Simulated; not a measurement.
# The self-interstitial O_i (6-fold void) in HfO2 (P2_1/c) at charge −1, part 2 of 2

Aim: the structure, spin and electronic states of O_i (6-fold void) in HfO2 (P2_1/c) with charge −1. The model is a cell of 96 host atoms with 1 O put in.

Plane-wave PAW DFT, r2SCAN; relaxation and single points of a defect supercell at fixed charge in a uniform background.

So far: Starting point; Relaxation, r2SCAN.

## (3) Single point

Level of this step: plane-wave PAW DFT, r2SCAN; single point of a charged defect supercell on the structure relaxed with r2SCAN; PAW set soft_1.

The relaxed structure is kept and the sampling changed to a 2×2×2 shifted mesh. This run also reports how far each state near the gap is spread, and the spin density at the nuclei.

The sampling is now a 2×2×2 shifted mesh.

Contents of qm1_M1.point/input.yaml:

```yaml
crystal:
  checkpoint: "../qm1_M1.relax.run"
  host: checkpoint
total_charge: -1
basis:
  ecutwfc: 500
  xc_grid: 2
hamiltonian:
  xc: r2scan
  pseudopotentials: { kind: paw, paw: { folder: soft_1 } }
kpoints:
  mp_grid: { grid: [2, 2, 2], shift: [0.5, 0.5, 0.5] }
magnetization:
  spin_polarized: true
  initial_magnetization: 1
  spin_locking: { lock_magnetization: hard }
scf:
  occupations: { method: fermi_dirac, width: 0.01 }
  max_iter: 100
output:
  forces: true
  eigenvalues: true
  charged_corrections:
    epsilon: [[5.04, 0.0, 0.14], [0.0, 5.07, 0.0], [0.14, 0.0, 4.75]]
    static_epsilon: [[20.65, 0.0, 1.35], [0.0, 18.84, 0.0], [1.35, 0.0, 15.26]]
    defect_position: [0.434648, 0.235182, 0.483403]
  eigenstates: { localisation: true }
  populations: true
  efg: {}
checkpoint:
  read: "../qm1_M1.relax.run"
  write: "../qm1_M1.point.run"
  compress: false
  write_wavefunctions: false
  write_every: 100000
```

The run is started by

```
dft run input.yaml --threads 5 --pin off --max-ram 37683MiB --backend cuda --events-out ev --progress --plain --runs-dir out
```

Numbers of over 12 decimals in the logs are rounded to 6 here.

The program printed:

```text
[...]
crystal.checkpoint: the structure is that of <dir>, a `relax` run, at its step 12: its result, under r2scan at a charge of -1 e; 97 atoms read, 0 with a starting moment; crystal.structure_sha256 for this input is
Hf: output.efg is read without spin–orbit coupling, which moves field gradients at and beside such atoms by some per cent and up to a factor of two; PAW files take it under magnetization.noncollinear and magnetization.spin_orbit
[...]
concurrent solve slots: 4 of 5 are kept, ahead of what memory takes: no pass of the eigensolver takes more rounds on 4
[...]
GPU FFT provider: cuFFT
GPU libraries: cuBLAS 13.8.2, cuFFT 12.4.0, cuSOLVER 12.3.4
Crystal: 97 atoms, lattice volume = 1107.655 Å³
Basis set: ecut = 500 eV, 28081 PW (Γ), exchange–correlation on 150×160×160 points (8 copies of the dense FFT grid, shifted against one another)
Bands: 735, of which v1, the nominal top of the filled ones, is band 612 counted from 1 (611 counted from 0)
Symmetry: 1 space group operations
[...]
k-points: 4 of 8 (time reversal used)
[...]
Stability of the state it starts from, as read at its close in the collinear treatment: not read, because the mixer in use, unlike msr1, does not test its closes by its own steps (another_mixer); its run was given moments
Starting moments: Σ|m| = 1 μB on 97 of 97 sites; this step starts from the density that it was given
[...]
GPU buffer pool allocated for 480000 grid points (all kernels)
[...]
SCF iter   5: F=-540618.839969 eV  HF=-540618.839969 eV  |F-HF|=2.10e-9  |Δ(HF+E_count)|=   4.13e-8  Δρ=1.35e-6 (↑1.10e-6 ↓1.35e-6)  dr2=4.21e-8  dr2_τ=9.08e-10  dr2_m=1.74e-9  M=1.000 μB ∫|m|=1.194 μB  ethr=8.18e-12  ⟨swp⟩=3.8  Hψ=17168  notcnv=0
SCF 1 converged in 5 iterations: F = -540618.839969 eV  dr2 = 4.21e-8
[...]
some or all of what a close reads of its open shells is tried by no SCF: some or all of their fillings by name were not asked, since the model of its bands would take too long in so large a cell. [...]
this state was not tested for a lower state beside it, because the mixer in use, unlike msr1, does not test its closes by its own steps (another_mixer; see scf.mixing.algorithm and scf.lower_state_search)
SCF converged after 5 iterations
Magnetization: 1.0000 μB (612.0000 up, 611.0000 down)
Absolute magnetization: 1.1960 μB (∫|ρ↑−ρ↓|, with the PAW one-centre terms)
[...]
Per-site moments (μB) at R_I (Å): [(-0.00011343, 0.846403), (-0.00497206, 0.848489), (-9.679915539355846e-5, 0.841526), [... 94 left out ...]
Free energy (F): -540618.839969 eV
[...]
Internal energy: -540618.839969 eV  (E = F + TS)
E sigma→0 (E₀):  -540618.839969 eV
Fermi energy:    13.910892 (↑ 15.183722, ↓ 13.910891) eV
[...]
--- Forces (eV/Å), atoms counted from 1 ---
  atom   1  Hf     0.00177946    -0.00368255    -0.00228848
  atom   2  Hf     0.00224423    -0.00663056     0.00376795
  [... 2 atoms left out ...]
  atom   5  O      0.00270502     0.00330199    -0.00411865
  [... 5 atoms left out ...]
  atom  11  O     -0.00107272    -0.00325629    -0.00822293
  [... 3 atoms left out ...]
  atom  15  Hf     0.00402950     0.00127447     0.01026788
  [... 3 atoms left out ...]
  atom  19  O      0.00124173    -0.00027440     0.00329650
  [... 2 atoms left out ...]
  atom  22  O     -0.00203018    -0.00205284     0.00002730
  [... 26 atoms left out ...]
  atom  49  Hf     0.00242983    -0.00325456    -0.00955284
  [... 10 atoms left out ...]
  atom  60  O      0.00023289     0.00908798     0.00161562
  [... 8 atoms left out ...]
  atom  69  O      0.00186021     0.00163527     0.00031607
  [... 27 atoms left out ...]
  atom  97  O     -0.01360852     0.00115801     0.00744845
  max |Σ_I F_I| component: 1.53e-3 eV/Å
--- PAW observables at the nuclei: V_zz in 10²¹ V/m², potentials from the cell's mean, atoms counted from 1 ---
  [... 2 lines on atoms farther from the defect left out ...]
  atom   2  Hf V_zz =    -8.701316   η = 0.6555   by run symmetry: allowed
            electrostatic potential = -14185.138471 V   contact ρ = 8672063.240340 e/Å³   contact ρ_s (e/Å³): all electrons -0.693500, valence -0.660782
  [... 4 lines on atoms farther from the defect left out ...]
  atom   5  O  V_zz =    -0.922561   η = 0.3876   by run symmetry: allowed
[...]
atom  11  O  V_zz =    -4.060061   η = 0.3888   by run symmetry: allowed
[...]
atom  15  Hf V_zz =   -13.830216   η = 0.2320   by run symmetry: allowed
[...]
atom  19  O  V_zz =    +1.510537   η = 0.4563   by run symmetry: allowed
[...]
atom  22  O  V_zz =    +6.359209   η = 0.3968   by run symmetry: allowed
[...]
atom  49  Hf V_zz =   +19.128667   η = 0.9248   by run symmetry: allowed
[...]
atom  60  O  V_zz =    -1.494023   η = 0.7925   by run symmetry: allowed
[...]
atom  69  O  V_zz =    -1.489075   η = 0.6705   by run symmetry: allowed
[...]
atom  97  O  V_zz =   +12.891397   η = 0.3135   by run symmetry: allowed
[...]
F Makov-Payne    = n/a  (the rows are of the electrons' constant alone; dft place-levels tells what screens the charge)
[...]
--- Band table (eV; the first three rows and the last of 8) ---
[...]
[... further k-points left out ...]
--- Löwdin populations: 97 sites ---
  site symbol       q [e]    m [muB]
     0     Hf     24.5076    -0.0006
     1     Hf     24.5040    -0.0229
  [... 2 atoms left out ...]
     4      O      6.7282    -0.0011
  [... 5 atoms left out ...]
    10      O      6.6606     0.0163
  [... 3 atoms left out ...]
    14     Hf     24.5305    -0.0294
  [... 3 atoms left out ...]
    18      O      6.7142     0.0054
  [... 2 atoms left out ...]
    21      O      6.5735     0.3905
  [... 26 atoms left out ...]
    48     Hf     24.4897    -0.0117
  [... 10 atoms left out ...]
    59      O      6.6712     0.0475
  [... 8 atoms left out ...]
    68      O      6.6661     0.0005
  [... 27 atoms left out ...]
    96      O      6.5166     0.5963
  spilling = 0.002723 (of n_electrons = 1223.000000)
```

The job ended after 45 s (1 × NVIDIA H100 80GB HBM3 with 5 threads of AMD EPYC 7R13 (Zen 3), shared host; peak memory 5.3 GiB).

The column dr2 measures how far the density is from self-consistency, as an energy; F and HF (Harris–Foulkes) agree once it is small.

Under r2SCAN at a 2×2×2 shifted mesh the largest force component on this structure is 0.01 eV/Å.

States next to the filling edge at the first k-point, on the run's own zero (eigenstates.tsv). The participation number counts the atoms that a state is spread over, of 97; bands count from 0.

| spin | band | energy (eV) | occupation | participation | largest share on | share |
| --- | --- | --- | --- | --- | --- | --- |
| down | 605 | 12.291 | 1.00 | 46.7 | O97 | 0.06 |
| down | 606 | 12.333 | 1.00 | 38.0 | O70 | 0.05 |
| down | 607 | 12.375 | 1.00 | 33.4 | O60 | 0.08 |
| down | 608 | 12.511 | 1.00 | 22.3 | O72 | 0.07 |
| down | 609 | 12.582 | 1.00 | 21.8 | O12 | 0.07 |
| down | 610 | 13.042 | 1.00 | 5.2 | O11 | 0.35 |
| down | 611 | 14.781 | 0.00 | 2.9 | O97 | 0.49 |
| down | 612 | 17.465 | 0.00 | 57.4 | Hf86 | 0.03 |
| down | 613 | 17.552 | 0.00 | 58.2 | Hf73 | 0.04 |
| down | 614 | 17.690 | 0.00 | 63.0 | Hf16 | 0.03 |
| down | 615 | 17.767 | 0.00 | 40.9 | Hf3 | 0.07 |
| up | 606 | 12.322 | 1.00 | 35.4 | O70 | 0.05 |
| up | 607 | 12.341 | 1.00 | 44.4 | O84 | 0.06 |
| up | 608 | 12.435 | 1.00 | 22.7 | O72 | 0.09 |
| up | 609 | 12.579 | 1.00 | 20.5 | O12 | 0.07 |
| up | 610 | 12.757 | 1.00 | 7.5 | O97 | 0.23 |
| up | 611 | 12.945 | 1.00 | 5.3 | O11 | 0.35 |
| up | 612 | 17.463 | 0.00 | 57.6 | Hf86 | 0.03 |
| up | 613 | 17.550 | 0.00 | 58.0 | Hf73 | 0.04 |
| up | 614 | 17.687 | 0.00 | 63.5 | Hf16 | 0.03 |
| up | 615 | 17.761 | 0.00 | 40.4 | Hf3 | 0.08 |
| up | 616 | 17.803 | 0.00 | 54.9 | Hf63 | 0.04 |

Under r2SCAN at the first k-point of a 2×2×2 shifted mesh, the highest filled state is spin down, spread over 5 of 97 atoms, and the lowest empty one, 1.74 eV above it, is spin down, spread over 3 of 97 atoms.

Löwdin populations of the atoms near the centre, and their excess over far atoms of the same element, which can also hold differences between inequivalent host sites (the log counts sites from 0):

| atom | distance from the centre (Å) | electrons | excess |
| --- | --- | --- | --- |
| O97 | 0.64 | 6.517 | -0.189 |
| Hf15 | 1.93 | 24.530 | 0.026 |
| O19 | 2.09 | 6.714 | 0.009 |
| O60 | 2.15 | 6.671 | -0.034 |
| O69 | 2.36 | 6.666 | -0.039 |
| Hf49 | 2.49 | 24.490 | -0.014 |
| O22 | 2.51 | 6.573 | -0.132 |
| O5 | 2.62 | 6.728 | 0.023 |

The largest moments in the atoms' spheres: O97 0.53, O22 0.35, O60 0.05, O93 0.02, O11 0.01, Hf15 -0.01 μB.

Isotropic hyperfine couplings from the contact spin densities (Fermi contact term with core polarisation, no dipolar part), the largest:

| atom | isotope | distance from the centre (Å) | contact spin density (e/Å³) | A (MHz) |
| --- | --- | --- | --- | --- |
| O97 | 17O | 0.64 | 0.765 | -68.7 |
| O22 | 17O | 2.51 | 0.623 | -56.0 |
| Hf15 | 177Hf | 1.93 | -0.900 | -24.2 |
| Hf2 | 177Hf | 2.64 | -0.694 | -18.6 |
| O60 | 17O | 2.15 | 0.118 | -10.6 |
| Hf88 | 177Hf | 3.80 | -0.392 | -10.5 |
| Hf49 | 177Hf | 2.49 | -0.366 | -9.8 |
| O93 | 17O | 5.02 | 0.0689 | -6.2 |
| O19 | 17O | 2.09 | 0.0334 | -3.0 |
| O43 | 17O | 4.43 | 0.0177 | -1.6 |

From the caveats of place-levels on the r2SCAN run of this state at a 2×2×2 shifted mesh, each cut to its opening words:

- charge −1 (1 μB): flagged: stability check not made

## (4) Summary of results

```
charge                                                                 : −1
total moment                                                           : 1.00 μB, locked in the input
energy gained in the first finished relaxation of this state as set up : 5.83 eV, from the start as set up
largest displacement from the places given at the start                : 0.68 Å
neighbours of O97                                                      : O 2.07, Hf 2.10, Hf 2.22, Hf 2.30, O 2.31, O 2.50 Å
highest filled state at the first k-point                              : spin down, spread over 5 of 97 atoms
lowest empty state at the first k-point                                : 1.74 eV above it, spin down, spread over 3 of 97 atoms
largest moment in an atom's sphere                                     : 0.53 μB on O97
largest contact hyperfine coupling                                     : -69 MHz (17O, O97)
```

In words: At charge −1 the cell relaxes by 5.83 eV from its start (a figure that depends in part on that start) in its first finished relaxation; after the last one (r2SCAN) atoms stand up to 0.68 Å from the places given at the start; at the first k-point the highest filled state is spread over 5 of 97 atoms and the lowest empty one lies 1.74 eV above it. place-levels (r2SCAN) holds charge −1 at 1 μB, and puts (0/−1) at 1.93 eV (no change of the lowest state) and (−1/−2) at 1.31 eV (no change of the lowest state) above the valence top, with a gap of 4.60 eV. The energy fell by 5.832 eV from the randomly displaced start; against the sites as typed, O11 ends farthest off, by 0.68 Å, once the mean shift is taken out. O97 ends 0.64 Å from where it was put, so the defect's name tells the start alone. Against a neutral run at the same places, place-levels reads the difference in charge as narrow (1.34 Å where it is widest against the cell, wide from 1.79 Å); the carrier so read can be that of either run. What this leaves open: r2SCAN makes the gap too small and tends to spread out bound carriers; spin–orbit coupling, which can matter with heavy atoms, is left out.

[Logs are printed without paths, hosts, clocks, repeated set-up lines and the standing remarks that a program may print on its own settings, such as how far it seeks lower states.]

[Hosts, paths, dates, database ids (printed as entryN), source tags and the programs' standing remarks are cut or masked in the printed files.]

[A defect's name tells the site on which it was built; relaxed atoms can leave that site.]

[For some hosts the program warned that the k-mesh of the response run may be too coarse for force constants and the static dielectric constant; such warnings are not shown here.]
